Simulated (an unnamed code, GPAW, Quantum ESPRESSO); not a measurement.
**Bands by layer and vacuum level of monolayer TaSeS**

Wanted: the bands by layer, the work function or ionisation potential, and valence spectra of monolayer TaSeS.

Calculated with the unnamed code, Quantum ESPRESSO 7.5 and GPAW 26.7.0; DFT, PBEsol, plane-wave PAW, default files, scalar-relativistic, in the first sound run; inputs show where later runs differ.

## 1. Starting point

Symmetry: P3m1, No. 156, trigonal system. Conventional cell: a = 3.433 Å, b = 3.433 Å, c = 6.400 Å, α = 90.00°, β = 90.00°, γ = 120.00°. Ta has 3 S at 2.49 Å and 3 Se at 2.62 Å nearest. Nearest to Se lie 3 Ta at 2.62 Å. S has 3 Ta at 2.49 Å nearest. Farther neighbours and most contacts between anions are not listed.

## 2. The crystal that the slab is cut from

The crystal itself, as given and without relaxation, is the reference for what the surface changes.

input.yaml

```yaml
crystal:
  lattice:
    - [3.4333277683, 0.0, 0.0]
    - [-1.7166638842, 2.9733490669, 0.0]
    - [0.0, 0.0, 6.39995]
  atoms:
    - { symbol: Ta, position: [0.0, 0.0, 0.010597] }
    - { symbol: Se, position: [0.6666666667, 0.3333333333, 0.743908] }
    - { symbol: S, position: [0.3333333333, 0.6666666667, 0.245495] }
kpoints:
  mp_grid: { grid: [12, 12, 4] }
scf:
  occupations: { method: fermi_dirac, width: 0.05 }
  n_extra_bands: 4
hamiltonian:
  xc: pbesol
  pseudopotentials: { kind: paw }
output:
  forces: true
  stress: true
```

On the command line:

```
dft run input.yaml --threads 4 --pin off --max-ram 12288MiB --backend cpu --events-out ev --progress --plain --runs-dir out
```

Numbers of over 12 decimals in the logs are rounded to 6 here.

Output:

```text
scf.n_extra_bands = 4 over 18 filled bands (N_el = 35.0): the run solves 22 bands
Engine: dft, x86_64-unknown-linux-gnu
Pseudopotentials: kind: paw
Pseudopotential: Ta, paw, valence charge 13, recommended cutoff 420 eV (normal), Ta.paw
Pseudopotential: Se, paw, valence charge 16, recommended cutoff 420 eV (normal), Se.paw
Pseudopotential: S, paw, valence charge 6, recommended cutoff 420 eV (normal), S.paw
Functional definition: PBEsol
  exchange = pbesol_x
  correlation = pbesol_c
Crystal: 3 atoms, lattice volume = 65.334 Å³
Basis set: ecut = 420 eV, 1305 PW (Γ), exchange–correlation on 48×48×90 points (8 copies of the dense FFT grid, shifted against one another)
Bands: 22, of which v1, the nominal top of the filled ones, is band 18 counted from 1 (17 counted from 0)
Symmetry: 6 space group operations
Space group: P3m1 (ITA 156), of the structure as read, at distance tolerance 4.0e-5 Å
k-points: 69 of 576 (time reversal used)
Non-local potential: Ta, projectors of the file, l = 0: 3, l = 1: 2, l = 2: 2, l = 3: 1
Non-local potential: Se, projectors of the file, l = 0: 2, l = 1: 2, l = 2: 3, l = 3: 1
Non-local potential: S, projectors of the file, l = 0: 2, l = 1: 2, l = 2: 2
PAW form: soft (Blöchl's): semilocal exchange-correlation on the pseudo side does not see the compensation charge
PAW frozen core: Ta, regenerated for the run's functional, and the local potential with it (the file was generated under x = pbe(κ = 0.804, μ = 0.219515), c = pbe(β = 0.066725))
PAW frozen core: Se, regenerated for the run's functional, and the local potential with it (the file was generated under x = pbe(κ = 0.804, μ = 0.219515), c = pbe(β = 0.066725))
PAW frozen core: S, regenerated for the run's functional, and the local potential with it (the file was generated under x = pbe(κ = 0.804, μ = 0.219515), c = pbe(β = 0.066725))
PAW one-centre angular grid: Ta, 590 points (default); XC on 64 Gauss nodes
PAW one-centre angular grid: Se, 590 points (default); XC on 64 Gauss nodes
PAW one-centre angular grid: S, 110 points (default); XC on 64 Gauss nodes
Initial density: superposition of atomic densities (neutral atoms: chi_scale 0, normalization atom), corrected by the library's trained network
Initial wavefunctions: pseudopotential atomic-orbital guess
Functional: x = pbesol(κ = 0.804, μ = 0.123457), c = pbesol(β = 0.046)
SCF iter   1: F=—  HF=-16118.426282 eV  |F-HF|=—  |Δ(HF+E_count)|=         —  Δρ=4.40e-3  dr2=2.38e-2  ethr=1.77e-3  ⟨swp⟩=5.9  Hψ=7215  notcnv=0
preconditioner: auto → LDOS  [metal: Δε(μ)=0.004 eV  Ē_g=8.346 eV  σ=0.050 eV  W_gap=0.02  n_scr=22 (ndim 8)  ℏωp=18.9 eV  f_vac=0.045  D(μ)=1.69/eV (n_scr^D=10)  β→1.0]
SCF iter   2: F=—  HF=-16118.423345 eV  |F-HF|=—  |Δ(HF+E_count)|=   2.94e-3  Δρ=2.03e-3  dr2=2.95e-3  ethr=6.79e-5  ⟨swp⟩=2.1  Hψ=2962  notcnv=0
SCF iter   3: F=—  HF=-16118.422362 eV  |F-HF|=—  |Δ(HF+E_count)|=   9.83e-4  Δρ=5.21e-4  dr2=3.47e-4  ethr=8.41e-6  ⟨swp⟩=2.0  Hψ=2671  notcnv=0
SCF iter   4: F=—  HF=-16118.422261 eV  |F-HF|=—  |Δ(HF+E_count)|=   1.01e-4  Δρ=1.45e-4  dr2=2.59e-5  ethr=9.92e-7  ⟨swp⟩=2.0  Hψ=2659  notcnv=0
SCF iter   5: F=—  HF=-16118.422260 eV  |F-HF|=—  |Δ(HF+E_count)|=   1.34e-6  Δρ=3.35e-5  dr2=7.18e-7  ethr=7.39e-8  ⟨swp⟩=2.0  Hψ=2035  notcnv=0
SCF iter   6: F=-16118.422260 eV  HF=-16118.422260 eV  |F-HF|=1.70e-8  |Δ(HF+E_count)|=   3.18e-8  Δρ=9.04e-6  dr2=5.09e-8  ethr=2.86e-10  ⟨swp⟩=5.0  Hψ=5508  notcnv=0
SCF 1 converged in 6 iterations: F = -16118.422260 eV  dr2 = 5.09e-8
  greatest PAW one-centre occupation: 1.000 electrons in one spin orbital (limit 2), on the Se atom at site 1 (counted from 0), in its partial waves of l = 2
SCF converged after 6 iterations
Free energy (F): -16118.422260 eV
Harris-Foulkes:  -16118.422260 eV  (|F-HF|=1.70e-8)
Internal energy: -16118.408689 eV  (E = F + TS)
E sigma→0 (E₀):  -16118.415474 eV
Entropy (-TS):   -0.013571 eV (-4.524 meV/atom)
Fermi energy:    10.195035 eV
--- Per-component energies (eV) ---
  E_band       = -568.638480
  E_kinetic    = 589.430497
  E_local      = -4016.828364  (includes V_loc(G=0)·N_el)
  E_nonlocal   = -547.382729
  E_hartree    = 1848.520279
  E_xc         = -415.991141
  E_vxc        = -388.673519  (∫ρ·V_xc dr)
  E_paw        = -10724.298215  (= ΣΔE_a)
  E_vpaw       = 97.781815  (= ΣTr[D̂ρ^β])
  E_aug_tail   = -0.000439  (compensation charges beyond the density's cutoff)
  E_ewald      = -2853.142623
  E_core_change = 1.284046  (= ΣΔE_core)
  E_smearing   = -0.013571  (= −TS)
  E_closure    = 0.000000  (closes the sum)
  Σ components = -16118.422260   (vs F -16118.422260, Δ=0.00e0)
--- Forces (eV/Å), atoms counted from 1 ---
  atom   1  Ta     0.00000000     0.00000000    -0.04849742
  atom   2  Se    -0.00000000    -0.00000000     0.44797199
  atom   3  S      0.00000000    -0.00000000    -0.39962445
  max |Σ_I F_I| component: 1.50e-4 eV/Å
--- Stress (GPa, compression-positive) ---
       -4.515473       0.000000       0.000000
        0.000000      -4.515473       0.000000
        0.000000       0.000000      -4.187381
  P = ⅓ Tr σ = -4.4061 GPa (-44.061 kbar)
```

Elapsed: 1.1 s, on 4 threads of Intel Xeon 6975P-C (Granite Rapids), shared host; peak memory 0.6 GiB; 3.7 s of CPU time.

This run has no spin polarisation although its electron count is odd.

Numbers from this step:

- free energy: -16118.4223 eV
- energy at zero smearing: -16118.4155 eV
- smearing term TS: 0.01357 eV
- Fermi energy: 10.20 eV
- symmetry operations: 6
- pressure: -4.406 GPa

Forces of up to 0.45 eV/Å remain, so this geometry is not at rest at this level. At -4.4 GPa the cell is away from the equilibrium volume of this level: left free, it would shrink.

## 3. Relaxation

System of this step: TaSeS. The cell holds 3 atoms: 1 S, 1 Ta and 1 Se. Its edges and angles: a = 3.433 Å, b = 3.433 Å, c = 18.210 Å, α = 90.0°, β = 90.0°, γ = 120.0°. It derives from TaSeS. How the cell was made: sheets cut from a layered crystal; 1 sheet. Regions: L1, 1 atom (1 S); L2, 1 atom (1 Ta); L3, 1 atom (1 Se). Vacuum lies along c.

Levels and vacuum steps follow bond lengths, so the atoms are relaxed first. A dipole correction cancels the field between unlike faces. A dispersion term is on.

input.yaml

```yaml
crystal:
  lattice:
    - [3.433327768, 0.0, 0.0]
    - [-1.716663884, 2.973349067, 0.0]
    - [0.0, 0.0, 18.2101317207]
  atoms:
    - { symbol: S, position: [0.333333333, 0.666666667, 0.588141365] }
    - { symbol: Ta, position: [0.0, 0.0, 0.505586473], spin: -0.6 }
    - { symbol: Se, position: [0.666666667, 0.333333333, 0.411858635] }
magnetization:
  spin_polarized: true
kpoints:
  mp_grid: { grid: [12, 12, 1] }
scf:
  occupations: { method: fermi_dirac, width: 0.05 }
  n_extra_bands: 8
hamiltonian:
  xc: pbesol
  pseudopotentials: { kind: paw }
  dispersion: d3bj
output:
  forces: true
  write_potential: true
  volumetric_format: []
efield:
  axis: 3
  dipole_correction: true
relax:
  f_tol: 0.03
  max_steps: 45
```

Output:

```text
[...]
Crystal: 3 atoms, lattice volume = 185.898 Å³
Basis set: ecut = 420 eV, 3589 PW (Γ), exchange–correlation on 48×48×250 points (8 copies of the dense FFT grid, shifted against one another)
Bands: 26, of which v1, the nominal top of the filled ones, is band 18 counted from 1 (17 counted from 0)
Symmetry: 6 space group operations
k-points: 19 of 144 (time reversal used)
[...]
Starting moments: Σ|m| = 0.6 μB on 1 of 3 sites
[...]
SCF iter   1: F=—  HF=-16119.578173 eV  |F-HF|=—  |Δ(HF+E_count)|=         —  Δρ=1.32e-2 (↑1.13e-2 ↓1.32e-2)  dr2=1.42e0  dr2_m=1.58e-2  M=-0.249 μB ∫|m|=0.343 μB  β_m=0.51  ethr=3.10e-3  p=0.000 e·Å  D=2.84e-6 V/Å  ΔV_dip=-0.00 eV  dr2_dipole=1.93e-2  V_vac-E_F(+/−)=5.95/5.95 eV  ⟨swp⟩=8.5  Hψ=5568  notcnv=0  defer=11
[...]
efield: sawtooth ramp at fractional position 0.9500 (placed from the atoms, in the widest stretch of the axis that holds none; the zero of the levels goes with the place), width 0.1000; the density the first Hamiltonian is built on has a dipole p = 0.000 e·Å; the dipole correction subtracts the counter field D = 2.84e-6 V/Å, which shifts the + side's vacuum level by -0.00 eV against the − side's; the planar-averaged density in the ramp window peaks in size at 1.1e-5 e/Å³
[...]
spin=Collinear: LDOS preconditioning applied to the charge; magnetization (m = ρ↑ − ρ↓) channel mixes plain (no charge-response kernel on spin).
SCF iter   2: F=—  HF=-16119.242544 eV  |F-HF|=—  |Δ(HF+E_count)|=   3.36e-1  Δρ=8.85e-3 (↑7.56e-3 ↓8.85e-3)  dr2=5.74e-1  dr2_m=5.37e-3  M=-0.215 μB ∫|m|=0.305 μB  β_m=0.51  ethr=3.10e-3  p=-0.007 e·Å  D=-6.33e-3 V/Å  ΔV_dip=0.12 eV  dr2_dipole=9.07e-3  V_vac-E_F(+/−)=5.55/5.44 eV  ⟨swp⟩=2.0  Hψ=1521  notcnv=0  defer=79
density mixer auto → msr1: a metal under ldos (density of states about μ 0.73 of a free-electron gas's, 10 screened modes)
SCF iter   3: F=—  HF=-16119.077731 eV  |F-HF|=—  |Δ(HF+E_count)|=   1.65e-1  Δρ=2.42e-3 (↑2.07e-3 ↓2.42e-3)  dr2=2.75e-2  dr2_m=4.77e-4  M=-0.139 μB ∫|m|=0.209 μB  β_m=0.66  ethr=1.64e-3  p=-0.019 e·Å  D=-1.83e-2 V/Å  ΔV_dip=0.33 eV  dr2_dipole=6.43e-4  V_vac-E_F(+/−)=5.11/4.77 eV  ⟨swp⟩=2.3  Hψ=1501  notcnv=0  defer=79
[...]
SCF iter   9: F=-16119.088485 eV  HF=-16119.088485 eV  |F-HF|=3.33e-8  |Δ(HF+E_count)|=   1.05e-7  Δρ=1.43e-6 (↑1.19e-6 ↓1.43e-6)  dr2=6.99e-9  dr2_m=1.61e-9  M=0.000 μB ∫|m|=0.000 μB  ethr=8.19e-10  p=-0.023 e·Å  D=-2.22e-2 V/Å  ΔV_dip=0.40 eV  dr2_dipole=1.49e-10  V_vac-E_F(+/−)=5.07/4.67 eV  ⟨swp⟩=8.1  Hψ=6520  notcnv=0
WARN: the starting moments were not kept: the SCF closed with an absolute magnetisation of 5.9e-5 μB, where they sum to 0.6 μB in size (1 site). That is at most 0.1 of that sum. Measured as dr2_m measures the in/out step, that magnetisation stands 3.0e-10 eV from none, at or under the dr2_threshold of 2.3e-5 eV: it is no larger than a step whose dr2_m would equal this threshold. The system may hold no moment; this SC [...]
SCF 1 converged in 9 iterations: F = -16119.088485 eV  dr2 = 6.99e-9
[...]
relax step   1: F+E_penalty+E_count = -16119.08848476 eV  Δ(F+E_penalty+E_count) = +0.000e0 eV  max|allowed force component| = 5.778e-1 eV/Å  Δτ_max = 0.0000 Å  (9 SCF iters, dr2 threshold 2.25e-5 eV, accepted)
[...]
Starting moments: Σ|m| = 0.6 μB on 1 of 3 sites; this step starts from the density that it was given
[...]
iter 1 solved again at ethr=5.60e-5 eV; its pass at ethr=3.10e-3 eV (dr2=1.96e-2 eV) is discarded
SCF iter   1: F=—  HF=-16119.058959 eV  |F-HF|=—  |Δ(HF+E_count)|=         —  Δρ=1.45e-3 (↑1.45e-3 ↓1.45e-3)  dr2=2.58e-2  dr2_m=5.72e-5  M=0.000 μB ∫|m|=0.002 μB  β_m=0.30  ethr=5.60e-5  p=-0.023 e·Å  D=-2.22e-2 V/Å  ΔV_dip=0.40 eV  dr2_dipole=7.68e-6  V_vac-E_F(+/−)=5.07/4.67 eV  ⟨swp⟩=2.0  Hψ=4451  notcnv=0  defer=88
efield: sawtooth ramp at fractional position 0.9500 (handed on by an earlier solve), width 0.1000; the density the first Hamiltonian is built on has a dipole p = -0.023 e·Å; the dipole correction subtracts the counter field D = -2.22e-2 V/Å, which shifts the + side's vacuum level by +0.40 eV against the − side's; the planar-averaged density in the ramp window peaks in size at 1.0e-5 e/Å³
eigensolver tolerance schedule calibrated: the retry pair's looser diagonalisation under-reported the residual by θ = 0.24 (0.14/decade); ethr = c·dr2/N_el runs at the constant in force after the calibration composes with the one it found (an armed cap, an earlier calibration), c = 5.3e-2
[...]
SCF iter   2: F=—  HF=-16119.060200 eV  |F-HF|=—  |Δ(HF+E_count)|=   1.24e-3  Δρ=9.10e-4 (↑9.10e-4 ↓9.10e-4)  dr2=7.05e-3  dr2_m=3.03e-5  M=0.000 μB ∫|m|=0.001 μB  β_m=0.47  ethr=3.91e-5  p=-0.023 e·Å  D=-2.23e-2 V/Å  ΔV_dip=0.41 eV  dr2_dipole=2.72e-5  V_vac-E_F(+/−)=5.04/4.63 eV  ⟨swp⟩=1.9  Hψ=1216  notcnv=0  defer=88
[...]
SCF iter   5: F=-16119.063122 eV  HF=-16119.063121 eV  |F-HF|=7.11e-7  |Δ(HF+E_count)|=   7.58e-6  Δρ=1.56e-5 (↑1.56e-5 ↓1.53e-5)  dr2=1.42e-6  dr2_m=3.13e-9  M=0.000 μB ∫|m|=0.000 μB  ethr=3.17e-8  p=-0.022 e·Å  D=-2.10e-2 V/Å  ΔV_dip=0.38 eV  dr2_dipole=1.64e-8  V_vac-E_F(+/−)=5.04/4.66 eV  ⟨swp⟩=10.2  Hψ=7444  notcnv=0
the starting moments were not kept: the SCF closed with an absolute magnetisation of 3.1e-5 μB, where they sum to 0.6 μB in size (1 site). That is at most 0.1 of that sum. Measured as dr2_m measures the in/out step, that magnetisation stands 1.2e-10 eV from none, at or under the dr2_threshold of 2.1e-5 eV: it is no larger than a step whose dr2_m would equal this threshold.
SCF 2 converged in 5 iterations: F = -16119.063122 eV  dr2 = 1.42e-6
relax step   2: F+E_penalty+E_count = -16119.06312220 eV  Δ(F+E_penalty+E_count) = +2.536e-2 eV  max|allowed force component| = 1.110e0 eV/Å  Δτ_max = 0.1012 Å  (5 SCF iters, dr2 threshold 2.09e-5 eV, rejected (line search))
SCF iter   1: F=—  HF=-16119.110516 eV  |F-HF|=—  |Δ(HF+E_count)|=         —  Δρ=8.27e-4 (↑8.23e-4 ↓8.27e-4)  dr2=7.99e-3  dr2_m=4.15e-5  M=0.000 μB ∫|m|=0.001 μB  β_m=0.30  ethr=2.24e-4  p=-0.022 e·Å  D=-2.10e-2 V/Å  ΔV_dip=0.38 eV  dr2_dipole=7.45e-6  V_vac-E_F(+/−)=5.03/4.65 eV  ⟨swp⟩=6.2  Hψ=3346  notcnv=0  defer=78
[...]
SCF iter   7: F=-16119.112060 eV  HF=-16119.112060 eV  |F-HF|=8.25e-9  |Δ(HF+E_count)|=   1.15e-7  Δρ=7.17e-7 (↑6.89e-7 ↓7.17e-7)  dr2=2.78e-9  dr2_m=7.53e-12  M=0.000 μB ∫|m|=0.000 μB  ethr=1.80e-10  p=-0.021 e·Å  D=-2.07e-2 V/Å  ΔV_dip=0.38 eV  dr2_dipole=7.46e-12  V_vac-E_F(+/−)=5.04/4.66 eV  ⟨swp⟩=6.8  Hψ=6044  notcnv=0
[...]
SCF 3 converged in 7 iterations: F = -16119.112060 eV  dr2 = 2.78e-9
relax step   3: F+E_penalty+E_count = -16119.11205962 eV  Δ(F+E_penalty+E_count) = -2.357e-2 eV  max|allowed force component| = 7.857e-2 eV/Å  Δτ_max = 0.0438 Å  (7 SCF iters, accepted)
SCF iter   1: F=—  HF=-16119.112343 eV  |F-HF|=—  |Δ(HF+E_count)|=         —  Δρ=4.70e-5 (↑4.60e-5 ↓4.70e-5)  dr2=9.62e-6  dr2_m=8.17e-7  M=-0.000 μB ∫|m|=0.000 μB  β_m=0.30  ethr=5.42e-7  p=-0.021 e·Å  D=-2.07e-2 V/Å  ΔV_dip=0.38 eV  dr2_dipole=1.20e-6  V_vac-E_F(+/−)=5.04/4.66 eV  ⟨swp⟩=3.0  Hψ=2534  notcnv=0  defer=80
[...]
SCF iter   5: F=-16119.112249 eV  HF=-16119.112249 eV  |F-HF|=8.98e-9  |Δ(HF+E_count)|=   7.05e-8  Δρ=7.59e-7 (↑7.52e-7 ↓7.59e-7)  dr2=6.27e-9  dr2_m=1.44e-11  M=-0.000 μB ∫|m|=0.000 μB  ethr=1.13e-10  p=-0.021 e·Å  D=-2.05e-2 V/Å  ΔV_dip=0.37 eV  dr2_dipole=1.77e-10  V_vac-E_F(+/−)=5.04/4.66 eV  ⟨swp⟩=7.0  Hψ=5672  notcnv=0
[...]
SCF 4 converged in 5 iterations: F = -16119.112249 eV  dr2 = 6.27e-9
relax step   4: F+E_penalty+E_count = -16119.11224878 eV  Δ(F+E_penalty+E_count) = -1.892e-4 eV  max|allowed force component| = 1.769e-2 eV/Å  Δτ_max = 0.0029 Å  (5 SCF iters, accepted)
NSCF: frozen V_eff on 19 k-points
the band table was solved once a step of the walk had ended and its energy, with any forces and stress, was formed, with the checks that follow a solve (7333 applications of the Hamiltonian). They found nothing against the state; the energy, forces and stress were not computed again (output.eigenvalues in the input reference)
WARN: The input density's exchange-correlation potential varies sharply where the density is thin. Do not read a vacuum level from v_tot or v_xc, or from such a field of the output density. On a cell that repeats whose density bears no net charge and no dipole along the vacuum's axis use v_es (v_loc + v_h of the components); under efield.dipole_correction with no amplitude use v_es + v_field, which holds any external [...]
SCF converged after 5 iterations
Magnetization: -0.0000 μB (17.5000 up, 17.5000 down)
Absolute magnetization: 0.0000 μB (∫|ρ↑−ρ↓|, with the PAW one-centre terms)
[...]
Per-site moments (μB) at R_I (Å): [(5.393308518968522e-7, 1.016290), (-2.941004510368196e-7, 1.016290), (-4.995608915557652e-7, 1.068000)]
Free energy (F): -16119.112249 eV
[...]
Internal energy: -16119.098671 eV  (E = F + TS)
E sigma→0 (E₀):  -16119.105460 eV
Entropy (-TS):   -0.013578 eV (-4.526 meV/atom)
Fermi energy:    0.466726 eV
Dipole field:    D = -0.020492 V/Å  (p = -0.021052 e·Å, saw-weighted, corrected)
Work function:   Φ+ = 5.0366 eV   Φ− = 4.6635 eV
Levels:          The Fermi level and band energies are counted from a zero that moves with the ramp; work functions are not
[...]
--- Forces (eV/Å), atoms counted from 1 ---
  atom   1  S      0.00000000    -0.00000000    -0.00895846
  atom   2  Ta    -0.00000000    -0.00000000     0.01769140
  atom   3  Se     0.00000000     0.00000000    -0.00872218
  max |Σ_I F_I| component: 1.08e-5 eV/Å
--- Band table (eV; the first three rows and the last of 38) ---
  k-point 0 ↑: bands = [... 14 lower, -2.1175, 0.0673, 0.0673, 0.5120, 0.5120, 0.8352, 4.4550, 4.5047, ... 4 higher]
  k-point 1 ↑: bands = [... 14 lower, -1.8552, -0.8579, -0.4366, 0.5787, 1.0348, 1.2054, 4.0502, 4.4530, ... 4 higher]
  k-point 2 ↑: bands = [... 14 lower, -2.2491, -1.5209, -0.9759, 0.3311, 1.6195, 1.6332, 3.6153, 4.4094, ... 4 higher]
  k-point 18 ↓: bands = [... 14 lower, -3.0687, -3.0116, -2.9819, 1.6627, 1.9523, 2.0016, 4.5600, 4.7255, ... 4 higher]
--- Relaxed structure (4 steps of the walk, 3 accepted, 0 SCFs on fresh bases) ---
  F+E_penalty+E_count = -16119.11224878 eV   max|allowed force component| = 1.769e-2 eV/Å
  atoms:
    - { symbol: S, position: [0.333333, 0.666667, 0.585915] }
    - { symbol: Ta, position: [0, 0, 0.505568] }
    - { symbol: Se, position: [0.666667, 0.333333, 0.414104] }
```

Elapsed: 7.9 s, on 4 threads; peak memory 0.72 GiB.

The steps of the relaxation:

| step | energy less that of the first step (eV) | largest force component (eV/Å) |
| --- | --- | --- |
| 1 | 0.0000 | 0.5778 |
| 2 | 0.0254 | 1.1095 |
| 3 | -0.0236 | 0.0786 |
| 4 | -0.0238 | 0.0177 |

Relaxation step 2 was tried and not accepted.

Forces are held to the 6 operations that the run works with; a distortion that breaks them can't arise in this run.

The atoms that moved most (Å):

| atom | dx | dy | dz | length |
| --- | --- | --- | --- | --- |
| Se3 | 0.000 | 0.000 | 0.041 | 0.041 |
| S1 | 0.000 | 0.000 | -0.041 | 0.041 |

Final coordinates:

```xyz
3
Lattice="3.4333 0.0000 0.0000 -1.7167 2.9733 0.0000 0.0000 0.0000 18.2101" Properties=species:S:1:pos:R:3
S     0.0000    1.9822   10.6696
Ta    0.0000    0.0000    9.2065
Se    1.7167    0.9911    7.5409
```

Numbers from this step:

```yaml
free_energy: -16119.1122 eV
energy_at_zero_smearing: -16119.1055 eV
smearing_term_ts: 0.01358 eV
fermi_energy: 0.4667 eV
work_function_upper_face: 5.037 eV
work_function_lower_face: 4.664 eV
```

The relaxation ends 7.9 meV an atom lower, with a largest force component of 0.018 eV/Å. No moment survives the cycle: this start ends non-magnetic.

(Continued in part 2 of 7.)

[Logs are printed without paths, hosts, clocks, repeated set-up lines and the standing remarks that a program may print on its own settings, such as how far it seeks lower states.]

[Hosts, paths, dates, database ids (printed as entryN), source tags and the programs' standing remarks are cut or masked in the printed files.]

[Maps of the electrostatic potential energy from the unnamed code leave out the sawtooth potential of an applied field or a dipole correction, so their vacuum need not be flat; work functions include it.]
